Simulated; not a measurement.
## ZnSe (Stilleite, F-43m): ε0 against volume, fitted and tested on a withheld row

System: ZnSe (Stilleite, F-43m), 1 Zn and 1 Se in the cell. From the study “ZnSe (Stilleite, F-43m): zone-centre modes under pressure”.

Method: DFT LDA, scalar-relativistic, plane waves, PAW; PAW set soft_1. Settings shared by all rows: cutoff 420 eV. The PAW files were made for PBE; the program adapts parts of them to the functional of the run, but their partial waves stay those of PBE, an approximation that was not tested in this session. Only the zone centre was solved, so an instability at another wavevector cannot show here.

Each row is one cell with its response, relaxed at fixed volume as far as symmetry leaves anything free; energies are extrapolated to zero smearing, and E0 is that at rest; shape and atoms are relaxed in each cell where symmetry leaves them free.

Computed values, one withheld:

```csv
volume (Å³/atom),ε0
19.413,9.014
19.845,9.197
20.276,9.397
20.707,9.616
21.139,9.854
21.355,?
21.57,10.112
22.002,10.392
22.433,10.695
22.864,11.022
```

Q: What ε0 should the row at volume = 21.355 Å³/atom hold? Fit a suitable law to the other rows.

**Law.** No simple law fixes how ε0 follows the volume; over a few percent its logarithm is smooth, so a cubic in u = ln(V/21.355) is fitted. In symbols, ln ε0 = c0 + c1 u + c2 u² + c3 u³.

**Fit.** Least squares on 9 rows gives c0 = 2.30063, c1 = 1.28099, c2 = 2.40767 and c3 = 1.83742.

```csv
volume (Å³/atom),ln ε0,computed,fit,computed − fit
19.413,2.1988,9.014,9.0141,-0.0001
19.845,2.2189,9.197,9.1973,-0.0003
20.276,2.2404,9.397,9.3974,-0.0004
20.707,2.2634,9.616,9.6156,0.0004
21.139,2.2879,9.854,9.8538,0.0002
21.57,2.3137,10.112,10.1118,0.0002
22.002,2.3410,10.392,10.3922,-0.0002
22.433,2.3698,10.695,10.6950,0.0000
22.864,2.3999,11.022,11.0221,-0.0001
```

At u = 0 the slope d ln ε0 / d ln V is 1.28, so ε0 rises as the cell expands.

**Prediction.** At volume = 21.355 Å³/atom, the fit gives ln ε0 = 2.3006, so the law predicts 9.9805. The computed value is 9.981, within one unit of its last digit of the prediction. The row lies between fitted rows, so this is an interpolation.

Wall times in the study that this comes from, which may hold more runs than are used here (LDA, ZnSe, 2 atoms, cutoff 420 eV), all on 4 threads of Intel Xeon at 2.70GHz, shared host:

| run | k-mesh | runs | wall time |
| --- | --- | --- | --- |
| cell relaxation | 8×8×8 | 1 | 7 s |
| cell relaxation | 12×12×12 | 1 | 4.6 s |
| DFPT phonons and Raman tensors | 12×12×12 | 1 | 4.9 min |
| SCF | 12×12×12 | 9 | 1.8 to 2.7 s each |
| DFPT phonons | 12×12×12 | 9 | 50 to 65 s each |

[Logs are printed without paths, hosts, clocks, repeated set-up lines and the standing remarks that a program may print on its own settings, such as how far it seeks lower states.]

[Hosts, paths, dates, database ids (printed as entryN), source tags and the programs' standing remarks are cut or masked in the printed files.]
